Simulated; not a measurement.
Entries from a set of simulations; values are calculated unless marked as measured.

## AgO (F-43m): the cell at rest

The structure is cubic, space group F-43m (No. 216). The conventional cell has a = 4.950 Å, b = 4.950 Å, c = 4.950 Å, α = 90.00°, β = 90.00°, γ = 90.00°. Nearest to Ag lie 4 O at 2.14 Å. O has 4 Ag at 2.14 Å nearest. Farther neighbours and most contacts between anions are not listed.

```yaml
method: DFT PBEsol, scalar-relativistic, plane waves, PAW; PAW set soft_1
program: unnamed code
settings_of_one_run: cutoff 420 eV, 16×16×16 k-mesh, Methfessel-Paxton occupations, smearing width 0.2 eV, PAW set soft 1
cost: 4 runs, 13 s in all on 4 threads of Arm Neoverse V1, shared host (the runs of this entry)
notes: This run has no spin polarisation although its electron count is odd. The PAW files were made for PBE and serve the other functionals too.
space_group_after_relaxation_within_0p01_a: F-43m
lattice_constant_a: 4.950 Å
lattice_constant_b: 4.950 Å
lattice_constant_c: 4.950 Å
volume_per_atom: 15.2 Å³
```

The forces vanish by symmetry and the pressure is -0.005 GPa, within the tolerances set. The cell now holds 15.16 Å³/atom. The relaxation keeps the symmetry of its start, so it says nothing on stability against lower symmetry.

[Logs are printed without paths, hosts, clocks, repeated set-up lines and the standing remarks that a program may print on its own settings, such as how far it seeks lower states.]

[Hosts, paths, dates, database ids (printed as entryN), source tags and the programs' standing remarks are cut or masked in the printed files.]
